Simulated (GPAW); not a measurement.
# Optical spectrum of SrLiAlO3, level by level

Aim: to see which settings the spectrum of SrLiAlO3 depends on, and what each costs.

Calculated with GPAW 26.7.0; DFT, RPBE, plane-wave PAW (GPAW data sets), scalar-relativistic, RPA, optical limit.

Most raw output is cut from this account.

### 1. The starting structure

Symmetry: Cm, No. 8, monoclinic system. Conventional cell: a = 5.222 Å, b = 5.243 Å, c = 5.203 Å, α = 90.00°, β = 111.65°, γ = 90.00°. Nearest to Sr lie 10 O at 2.60 to 3.14 Å and 2 Li at 2.86 to 2.93 Å and 4 Al at 3.07 to 3.14 Å. Al has 5 O at 1.80 to 1.89 Å nearest. Nearest to O lie 2 Al at 1.88 to 1.89 Å and 2 Li at 1.94 to 2.10 Å and 3 Sr at 2.71 to 3.14 Å. O has 1 Al at 1.80 Å and 1 Li at 1.92 Å and 4 Sr at 2.60 to 2.63 Å nearest. Li has 5 O at 1.92 to 2.10 Å nearest. Farther neighbours and most contacts between anions are not listed.

### 2. Ground state

The self-consistent density comes first; it also tells whether there is a gap, which decides the occupations and the need for a Drude term.

This step: DFT, RPBE, plane-wave PAW (GPAW data sets), scalar-relativistic, ground state (GPAW 26.7.0).

The input, gs.py:

```python
from ase import Atoms
from ase.dft.bandgap import bandgap
from gpaw import GPAW, PW, FermiDirac

atoms = Atoms(['Sr', 'Al', 'O', 'O', 'O', 'Li'],
              cell=[[2.610772795600, -2.621418079000, 0.000000000000],
                    [2.610772795600, 2.621418079000, 0.000000000000],
                    [-1.919005163300, 0.000000000000, 4.835659245800]],
              scaled_positions=[[0.916969000000, 0.916969000000, 0.081173000000],
                                [0.553169000000, 0.553169000000, 0.428171000000],
                                [0.083134000000, 0.595539000000, 0.506464000000],
                                [0.405444000000, 0.405444000000, 0.057169000000],
                                [0.595539000000, 0.083134000000, 0.506464000000],
                                [0.179080000000, 0.179080000000, 0.670557000000]],
              pbc=[True, True, True])
atoms.calc = GPAW(mode=PW(400), xc='RPBE', kpts={'size': (6, 6, 5), 'gamma': True},
                  occupations=FermiDirac(0.05), maxiter=150, txt='gs.txt')
print('energy (eV)', atoms.get_potential_energy())
print('Fermi level (eV)', atoms.calc.get_fermi_level())
print('valence electrons', atoms.calc.get_number_of_electrons())
print('gap (eV)', bandgap(atoms.calc, output=None)[0])
print('direct gap (eV)', bandgap(atoms.calc, direct=True, output=None)[0])
atoms.calc.write('gs.gpw')
```

On the command line:

```
$ OMP_NUM_THREADS=1 python gs.py
```

Elapsed: 20 s, on 1 thread of Intel Xeon 6975P-C (Granite Rapids), shared host; peak memory 0.18 GiB.

This step gave:

| Property | Result |
| --- | --- |
| energy | -30.74 eV |
| Fermi energy | 7.499 eV |
| gap on the k-mesh | 3.010 eV |
| direct gap on the mesh | 4.064 eV |
| electrons | 32 |

There is a gap, 3.01 eV on this mesh (points off the mesh can give less), so no carriers' term is needed.

### 3. Bands for the response

At the fixed density, many empty bands are solved on the mesh of the response, since the spectrum sums over them.

This step: DFT, RPBE, plane-wave PAW (GPAW data sets), scalar-relativistic, bands at fixed density (GPAW 26.7.0).

The input, nscf.py:

```python
from ase.dft.bandgap import bandgap
from gpaw import GPAW, FermiDirac

calc = GPAW('gs.gpw').fixed_density(kpts={'size': (8, 8, 6), 'gamma': True}, nbands=46, convergence={'bands': 40},
                                    occupations=FermiDirac(0.001), txt='nscf.txt')
print('gap (eV)', bandgap(calc, output=None)[0])
print('direct gap (eV)', bandgap(calc, direct=True, output=None)[0])
print('top band over the Fermi level (eV)', min(calc.get_eigenvalues(kpt=k)[39] for k in range(len(calc.get_ibz_k_points()))) - calc.get_fermi_level())
calc.write('full.gpw', mode='all')
```

On the command line:

```
$ OMP_NUM_THREADS=1 python nscf.py
```

Elapsed: 78 s, on 1 thread; peak memory 0.3 GiB.

### 4. Dielectric function, RPA

Local fields let the induced charge screen the field inside the cell, which as a rule lowers ε, most along directions where the density is uneven.

This step: DFT, RPBE, plane-wave PAW (GPAW data sets), scalar-relativistic, RPA, optical limit (GPAW 26.7.0).

The input, df.py:

```python
from gpaw.response.df import DielectricFunction

df = DielectricFunction('full.gpw', frequencies={'type': 'nonlinear', 'domega0': 0.03, 'omega2': 8},
                        ecut=30,
                        eta=0.05,
                        nbands=40,
                        txt='df.txt')
for direction in ['x', 'y', 'z']:
    df.get_dielectric_function(xc='RPA', direction=direction, filename=f'df_{direction}.csv')
```

On the command line:

```
$ OMP_NUM_THREADS=1 python df.py
```

Run time: 11 s. Hardware: 1 thread; peak memory 0.28 GiB.

Read-outs, printed or worked out from the files:

- electronic dielectric constant ε∞, mean over x, y and z (by symmetry where fewer were run): 3.379

The Im ε has structure finer than the step of the table below, so its rows give means over 0.5 eV, whole bins alone (the curve runs from 0 to 21.6 eV). Peaks (eV: height): E ∥ x 4.79: 1.56, 5.27: 2.36, 7.67: 4.08, 8.77: 5.50, 15.05: 3.32; E ∥ y 4.70: 1.85, 5.42: 2.10, 6.02: 2.42, 7.61: 4.15, 8.83: 4.71, 9.28: 4.63, 14.49: 2.69; E ∥ z 6.28: 3.63, 7.85: 4.58, 8.21: 3.96, 9.09: 3.8, 12.83: 1.96, 14.96: 2.59, 17.39: 2.08.

Sum at mesh points, not converged in k; values under the direct gap are tails of Lorentzian lines. The Im ε by photon energy; means over each step:

| photon energy (eV) | E ∥ x | E ∥ y | E ∥ z |
| --- | --- | --- | --- |
| 0.5 | 0.00172 | 0.00171 | 0.00146 |
| 1.0 | 0.00356 | 0.00356 | 0.00301 |
| 1.5 | 0.00570 | 0.00570 | 0.00477 |
| 2.0 | 0.00837 | 0.00839 | 0.00689 |
| 2.5 | 0.0121 | 0.0121 | 0.00964 |
| 3.0 | 0.0180 | 0.0183 | 0.0135 |
| 3.5 | 0.0315 | 0.0328 | 0.0197 |
| 4.0 | 0.180 | 0.220 | 0.0334 |
| 4.5 | 0.789 | 0.954 | 0.176 |
| 5.0 | 1.32 | 0.970 | 0.525 |
| 5.5 | 1.80 | 1.77 | 1.74 |
| 6.0 | 1.71 | 2.17 | 2.48 |
| 6.5 | 2.31 | 1.96 | 2.92 |
| 7.0 | 2.55 | 2.54 | 2.85 |
| 7.5 | 3.44 | 3.86 | 3.42 |
| 8.0 | 3.44 | 3.35 | 3.92 |
| 8.5 | 4.30 | 3.93 | 3.44 |
| 9.0 | 4.52 | 4.38 | 3.57 |
| 9.5 | 3.84 | 3.70 | 2.20 |
| 10.0 | 2.84 | 2.76 | 1.76 |
| 10.5 | 2.55 | 2.65 | 1.62 |
| 11.0 | 1.76 | 1.83 | 1.51 |
| 11.5 | 1.67 | 1.85 | 1.80 |
| 12.0 | 1.48 | 1.50 | 1.64 |
| 12.5 | 1.33 | 1.38 | 1.61 |
| 13.0 | 1.61 | 1.55 | 1.72 |
| 13.5 | 1.78 | 1.84 | 1.35 |
| 14.0 | 2.13 | 1.84 | 1.39 |
| 14.5 | 2.57 | 2.49 | 1.77 |
| 15.0 | 3.11 | 2.54 | 2.29 |
| 15.5 | 2.45 | 2.14 | 1.64 |
| 16.0 | 2.01 | 2.16 | 1.84 |
| 16.5 | 1.95 | 1.88 | 1.81 |
| 17.0 | 1.85 | 1.80 | 1.87 |
| 17.5 | 1.56 | 1.47 | 1.98 |
| 18.0 | 1.48 | 1.43 | 1.80 |
| 18.5 | 1.22 | 1.13 | 1.70 |
| 19.0 | 1.19 | 1.02 | 1.41 |
| 19.5 | 1.09 | 0.971 | 1.00 |
| 20.0 | 1.17 | 1.10 | 0.971 |
| 20.5 | 1.24 | 1.23 | 1.14 |
| 21.0 | 1.09 | 1.04 | 1.13 |

### 5. Fewer bands

Transitions reach only as high as the empty bands summed, and the bands left out also lower the static response.

df.py: that of step 4 with these lines changed.

```diff
@@ -5,5 +5,5 @@
                         eta=0.05,
-                        nbands=40,
+                        nbands=24,
                         txt='df.txt')
-for direction in ['x', 'y', 'z']:
+for direction in ['x']:
     df.get_dielectric_function(xc='RPA', direction=direction, filename=f'df_{direction}.csv')
```

On the command line:

```
$ OMP_NUM_THREADS=1 python df.py
```

Wall time 6.7 s (1 thread); peak memory 0.28 GiB.

This step gave:

- electronic dielectric constant ε∞ along x: 2.981

The runs together. The Im ε by photon energy; read off at these points:

| photon energy (eV) | base run | fewer bands |
| --- | --- | --- |
| 0.00 | 0 | 0 |
| 0.50 | 0.00171 | 0.00165 |
| 1.00 | 0.00355 | 0.00342 |
| 1.50 | 0.00568 | 0.00548 |
| 2.00 | 0.00833 | 0.00807 |
| 2.50 | 0.0120 | 0.0117 |
| 3.00 | 0.0178 | 0.0174 |
| 3.50 | 0.0301 | 0.0295 |
| 4.00 | 0.223 | 0.221 |
| 4.50 | 0.551 | 0.544 |
| 5.00 | 1.14 | 1.13 |
| 5.50 | 1.64 | 1.63 |
| 6.00 | 1.80 | 1.81 |
| 6.50 | 2.33 | 2.38 |
| 7.00 | 2.16 | 2.20 |
| 7.21 | 3.58 | 3.65 |
| 7.50 | 3.19 | 3.26 |
| 7.67 | 4.08 | 4.18 |
| 8.00 | 3.03 | 3.11 |
| 8.50 | 4.13 | 4.26 |
| 8.77 | 5.48 | - |
| 9.00 | 4.18 | - |
| 9.50 | 3.68 | - |
| 10.00 | 2.82 | - |
| 10.31 | 3.10 | - |
| 10.50 | 2.42 | - |
| 11.00 | 1.69 | - |
| 11.50 | 1.68 | - |
| 12.00 | 1.52 | - |
| 12.50 | 1.32 | - |
| 13.00 | 1.53 | - |
| 13.50 | 1.85 | - |
| 14.00 | 2.24 | - |
| 14.50 | 2.61 | - |
| 15.00 | 3.28 | - |
| 15.50 | 2.38 | - |
| 16.00 | 1.85 | - |
| 16.50 | 2.00 | - |
| 17.00 | 1.89 | - |
| 17.50 | 1.49 | - |
| 18.00 | 1.49 | - |
| 18.50 | 1.19 | - |
| 19.00 | 1.21 | - |
| 19.50 | 1.09 | - |
| 20.00 | 1.15 | - |
| 20.50 | 1.27 | - |
| 21.00 | 1.10 | - |
| 21.50 | 1.09 | - |

ε∞ along x goes from 3.47 to 2.98, at about the same cost with the bands' step included (this step alone took 6.7 s, against 11 s). The two runs hold different numbers of directions, so their times don't compare closely.

### 6. Another setting tried

In this try the input is made faulty on purpose, to show what that does.

This step: DFT, RPBE, plane-wave PAW (GPAW data sets), scalar-relativistic, linear-response TDDFT with the alda2 kernel, optical limit (GPAW 26.7.0).

The input, df.py:

```python
from gpaw.response.df import DielectricFunction

df = DielectricFunction('full.gpw', frequencies={'type': 'nonlinear', 'domega0': 0.03, 'omega2': 8},
                        ecut=30,
                        eta=0.05,
                        nbands=40,
                        txt='df.txt')
for direction in ['x']:
    df.get_dielectric_function(xc='ALDA2', direction=direction, filename=f'df_{direction}.csv')
```

On the command line:

```
$ OMP_NUM_THREADS=1 python df.py
```

Elapsed: 13 s, on 1 thread; peak memory 0.28 GiB.

The run ended with an error.

The fault put into the input: a kernel that the program lacks.

The cure is a kernel that the program knows, such as RPA or ALDA.

### 7. Scissors of 2 eV

The gap is opened by hand; the transitions move up and the static response falls.

This step: DFT, RPBE, plane-wave PAW (GPAW data sets), scalar-relativistic, RPA, optical limit (GPAW 26.7.0).

df.py: that of step 6 with these lines changed.

```diff
@@ -6,4 +6,5 @@
                         nbands=40,
+                        eshift=2,
                         txt='df.txt')
 for direction in ['x']:
-    df.get_dielectric_function(xc='ALDA2', direction=direction, filename=f'df_{direction}.csv')
+    df.get_dielectric_function(xc='RPA', direction=direction, filename=f'df_{direction}.csv')
```

On the command line:

```
$ OMP_NUM_THREADS=1 python df.py
```

Elapsed: 12 s, on 1 thread; peak memory 0.28 GiB.

This step gave:

```
electronic dielectric constant ε∞ along x : 3.051
```

The Im ε has structure finer than the step of the table below, so its rows give means over 0.5 eV, whole bins alone (the curve runs from 0 to 21.6 eV). Peaks (eV: height): base run 4.79: 1.56, 5.27: 2.36, 7.67: 4.08, 8.77: 5.50, 15.05: 3.32; scissors of 2 eV 7.27: 2.33, 9.68: 3.98, 10.74: 5.49, 17.07: 3.33.

The runs together. Table of Im ε by photon energy; means over each step:

| photon energy (eV) | base run | scissors of 2 eV |
| --- | --- | --- |
| 0.5 | 0.00172 | 8.2e-4 |
| 1.0 | 0.00356 | 0.00167 |
| 1.5 | 0.00570 | 0.00258 |
| 2.0 | 0.00837 | 0.00360 |
| 2.5 | 0.0121 | 0.00477 |
| 3.0 | 0.0180 | 0.00619 |
| 3.5 | 0.0315 | 0.00798 |
| 4.0 | 0.180 | 0.0104 |
| 4.5 | 0.789 | 0.0139 |
| 5.0 | 1.32 | 0.0196 |
| 5.5 | 1.80 | 0.0329 |
| 6.0 | 1.71 | 0.182 |
| 6.5 | 2.31 | 0.796 |
| 7.0 | 2.55 | 1.32 |
| 7.5 | 3.44 | 1.80 |
| 8.0 | 3.44 | 1.72 |
| 8.5 | 4.30 | 2.32 |
| 9.0 | 4.52 | 2.55 |
| 9.5 | 3.84 | 3.46 |
| 10.0 | 2.84 | 3.45 |
| 10.5 | 2.55 | 4.32 |
| 11.0 | 1.76 | 4.53 |
| 11.5 | 1.67 | 3.84 |
| 12.0 | 1.48 | 2.87 |
| 12.5 | 1.33 | 2.56 |
| 13.0 | 1.61 | 1.77 |
| 13.5 | 1.78 | 1.68 |
| 14.0 | 2.13 | 1.48 |
| 14.5 | 2.57 | 1.34 |
| 15.0 | 3.11 | 1.61 |
| 15.5 | 2.45 | 1.79 |
| 16.0 | 2.01 | 2.14 |
| 16.5 | 1.95 | 2.58 |
| 17.0 | 1.85 | 3.11 |
| 17.5 | 1.56 | 2.47 |
| 18.0 | 1.48 | 2.03 |
| 18.5 | 1.22 | 1.95 |
| 19.0 | 1.19 | 1.86 |
| 19.5 | 1.09 | 1.57 |
| 20.0 | 1.17 | 1.49 |
| 20.5 | 1.24 | 1.23 |
| 21.0 | 1.09 | 1.19 |

ε∞ along x goes from 3.47 to 3.05, at about the same cost with the bands' step included (this step alone took 12 s, against 11 s). The two runs hold different numbers of directions, so their times don't compare closely.

### 8. Bootstrap kernel with scissors of 1 eV

The bootstrap kernel takes its long-range strength from the dielectric function itself, with no typed parameter.

This step: DFT, RPBE, plane-wave PAW (GPAW data sets), scalar-relativistic, linear-response TDDFT with the bootstrap kernel, optical limit (GPAW 26.7.0).

The input, df.py:

```python
from gpaw.response.df import DielectricFunction

df = DielectricFunction('full.gpw', frequencies={'type': 'nonlinear', 'domega0': 0.03, 'omega2': 8},
                        ecut=30,
                        eta=0.05,
                        nbands=40,
                        eshift=1,
                        txt='df.txt')
for direction in ['x']:
    df.get_dielectric_function(xc='Bootstrap', direction=direction, filename=f'df_{direction}.csv')
```

On the command line:

```
$ OMP_NUM_THREADS=1 python df.py
```

Wall time 12 s (1 thread); peak memory 0.28 GiB.

Read-outs, printed or worked out from the files:

```
electronic dielectric constant ε∞ along x : 3.963
```

The Im ε has structure finer than the step of the table below, so its rows give means over 0.5 eV, whole bins alone (the curve runs from 0 to 21.6 eV). Peaks (eV: height): base run 4.79: 1.56, 5.27: 2.36, 7.67: 4.08, 8.77: 5.50, 15.05: 3.32; bootstrap kernel with scissors of 1 eV 5.61: 3.92, 6.23: 5.97, 7.38: 5.57, 8.15: 7.20, 8.58: 6.41, 9.68: 6.09, 15.83: 3.02.

The runs together. Im ε against photon energy; means over each step:

| photon energy (eV) | base run | bootstrap kernel with scissors of 1 eV |
| --- | --- | --- |
| 0.5 | 0.00172 | 0.00201 |
| 1.0 | 0.00356 | 0.00415 |
| 1.5 | 0.00570 | 0.00654 |
| 2.0 | 0.00837 | 0.00940 |
| 2.5 | 0.0121 | 0.0130 |
| 3.0 | 0.0180 | 0.0180 |
| 3.5 | 0.0315 | 0.0255 |
| 4.0 | 0.180 | 0.0387 |
| 4.5 | 0.789 | 0.0713 |
| 5.0 | 1.32 | 0.457 |
| 5.5 | 1.80 | 2.29 |
| 6.0 | 1.71 | 3.47 |
| 6.5 | 2.31 | 3.94 |
| 7.0 | 2.55 | 4.04 |
| 7.5 | 3.44 | 4.97 |
| 8.0 | 3.44 | 5.49 |
| 8.5 | 4.30 | 5.80 |
| 9.0 | 4.52 | 5.14 |
| 9.5 | 3.84 | 5.53 |
| 10.0 | 2.84 | 4.06 |
| 10.5 | 2.55 | 3.11 |
| 11.0 | 1.76 | 2.43 |
| 11.5 | 1.67 | 2.09 |
| 12.0 | 1.48 | 1.58 |
| 12.5 | 1.33 | 1.61 |
| 13.0 | 1.61 | 1.44 |
| 13.5 | 1.78 | 1.47 |
| 14.0 | 2.13 | 1.84 |
| 14.5 | 2.57 | 2.06 |
| 15.0 | 3.11 | 2.46 |
| 15.5 | 2.45 | 2.81 |
| 16.0 | 2.01 | 2.81 |
| 16.5 | 1.95 | 2.02 |
| 17.0 | 1.85 | 1.65 |
| 17.5 | 1.56 | 1.65 |
| 18.0 | 1.48 | 1.53 |
| 18.5 | 1.22 | 1.28 |
| 19.0 | 1.19 | 1.22 |
| 19.5 | 1.09 | 1.03 |
| 20.0 | 1.17 | 1.02 |
| 20.5 | 1.24 | 0.958 |
| 21.0 | 1.09 | 1.07 |

ε∞ along x goes from 3.47 to 3.96, at about the same cost with the bands' step included (this step alone took 12 s, against 11 s). Kernel and scissors change together here, so their effects are mixed. The two runs hold different numbers of directions, so their times don't compare closely.

### 9. Coarser mesh, 6×6×4

A change of the response mesh tests the sum over the zone.

This step: DFT, RPBE, plane-wave PAW (GPAW data sets), scalar-relativistic, bands at fixed density (GPAW 26.7.0).

nscf.py: that of step 3 with these lines changed.

```diff
@@ -3,3 +3,3 @@
 
-calc = GPAW('gs.gpw').fixed_density(kpts={'size': (8, 8, 6), 'gamma': True}, nbands=46, convergence={'bands': 40},
+calc = GPAW('gs.gpw').fixed_density(kpts={'size': (6, 6, 4), 'gamma': True}, nbands=46, convergence={'bands': 40},
                                     occupations=FermiDirac(0.001), txt='nscf.txt')
```

On the command line:

```
$ OMP_NUM_THREADS=1 python nscf.py
```

Elapsed: 33 s, on 1 thread; peak memory 0.21 GiB.

Against step 3 (now k-mesh 6×6×4), the gap on the k-mesh stays at 3.01 eV.

### 10. Dielectric function on the coarser mesh, 6×6×4

The spectrum is a sum over the zone, so the mesh is the first thing to converge.

This step: DFT, RPBE, plane-wave PAW (GPAW data sets), scalar-relativistic, RPA, optical limit (GPAW 26.7.0).

The input, df.py:

```python
from gpaw.response.df import DielectricFunction

df = DielectricFunction('full.gpw', frequencies={'type': 'nonlinear', 'domega0': 0.03, 'omega2': 8},
                        ecut=30,
                        eta=0.05,
                        nbands=40,
                        txt='df.txt')
for direction in ['x']:
    df.get_dielectric_function(xc='RPA', direction=direction, filename=f'df_{direction}.csv')
```

On the command line:

```
$ OMP_NUM_THREADS=1 python df.py
```

Elapsed: 6.5 s, on 1 thread; peak memory 0.26 GiB.

This step gave:

- electronic dielectric constant ε∞ along x: 3.472

The sum runs over mesh points 0.32 Å⁻¹ apart with no interpolation, so peaks are partly noise of the mesh and static values carry its error.

The Im ε has structure finer than the step of the table below, so its rows give means over 1 eV, whole bins alone (the curve runs from 0 to 21.6 eV). Peaks (eV: height): base run 4.8: 1.56, 5.3: 2.36, 7.7: 4.08, 8.8: 5.50, 15.1: 3.32; dielectric function on the coarser mesh, 6×6×4 4.9: 2.06, 7.4: 3.57, 8.0: 4.07, 8.6: 5.32, 9.1: 5.08, 11.6: 2.08, 15.0: 3.19.

The runs together. The Im ε by photon energy; means over each step:

| photon energy (eV) | base run | dielectric function on the coarser mesh, 6×6×4 |
| --- | --- | --- |
| 1 | 0.00360 | 0.00362 |
| 2 | 0.00850 | 0.00859 |
| 3 | 0.0188 | 0.0196 |
| 4 | 0.216 | 0.222 |
| 5 | 1.41 | 1.38 |
| 6 | 1.87 | 1.89 |
| 7 | 2.64 | 2.73 |
| 8 | 3.66 | 3.61 |
| 9 | 4.43 | 4.34 |
| 10 | 3.02 | 3.04 |
| 11 | 1.86 | 1.88 |
| 12 | 1.48 | 1.54 |
| 13 | 1.59 | 1.52 |
| 14 | 2.14 | 2.23 |
| 15 | 2.84 | 2.82 |
| 16 | 2.11 | 2.07 |
| 17 | 1.80 | 1.77 |
| 18 | 1.43 | 1.50 |
| 19 | 1.16 | 1.18 |
| 20 | 1.18 | 1.12 |
| 21 | 1.11 | 1.14 |

ε∞ along x stays at 3.47, in 44 % of the base run's time with the bands' step included (this step alone took 6.5 s, against 11 s). The two runs hold different numbers of directions, so their times don't compare closely.

### 11. The ladder

Missteps, static runs and runs along another axis are left out of this table.

Times include the step that made the bands; memory is that of the last step alone.

Times are for 1 thread of Intel Xeon 6975P-C (Granite Rapids), shared host. The runs compared:

| no. | run | electronic dielectric constant ε∞ along x | time | memory (GiB) |
| --- | --- | --- | --- | --- |
| 1 | dielectric function, RPA | 3.470 | 89 s | 0.28 |
| 2 | fewer bands | 2.981 | 85 s | 0.28 |
| 3 | scissors of 2 eV | 3.051 | 90 s | 0.28 |
| 4 | bootstrap kernel with scissors of 1 eV | 3.963 | 90 s | 0.28 |
| 5 | dielectric function on the coarser mesh, 6×6×4 | 3.472 | 39 s | 0.26 |

### 12. What came out

```json
{"electronic dielectric constant ε∞, mean over x, y and z (by symmetry where fewer were run) (RPA)": "3.38"}
```

What this shows: ε∞, missteps apart, moves most in “bootstrap kernel with scissors of 1 eV, E ∥ x” (+14 %), “fewer bands, E ∥ x” (-14 %) and “scissors of 2 eV, E ∥ x” (-12 %). It changes by under 1 % in “dielectric function on the coarser mesh, 6×6×4, E ∥ x”. On the mesh the gap is 3.01 eV and the least direct gap 4.06 eV, so on this mesh the band edges lie at different points. Across the runs of step 11 the electronic dielectric constant ε∞ along x runs from 2.98 (fewer bands) to 3.96 (bootstrap kernel with scissors of 1 eV), while the wall time spans a factor of 2.3. In the base spectrum excitons and phonon-assisted transitions are missing; RPBE gaps are as a rule too small, which pulls the onset down and ε∞ up. Long-range and bootstrap kernels model the attraction of electron and hole only roughly. The curves end at 22 eV, about where the summed bands run out. In this version of GPAW the matrix elements of the optical limit are incomplete, which can lower ε − 1 by up to a tenth where first-row anions or d states rule, and shift it by more in d metals. In the base run the sum runs over mesh points 0.22 Å⁻¹ apart with no interpolation, so peaks are partly noise of the mesh and static values carry its error. Besides steps told in other documents, this task had 1 run with a known fault of program or setting; those not told in a step above aren't shown.

[Machine, clock and banner lines and Python warnings are left out of the logs.]

[Logs are printed without paths, hosts, clocks, repeated set-up lines and the standing remarks that a program may print on its own settings, such as how far it seeks lower states.]

[Hosts, paths, dates, database ids (printed as entryN), source tags and the programs' standing remarks are cut or masked in the printed files.]
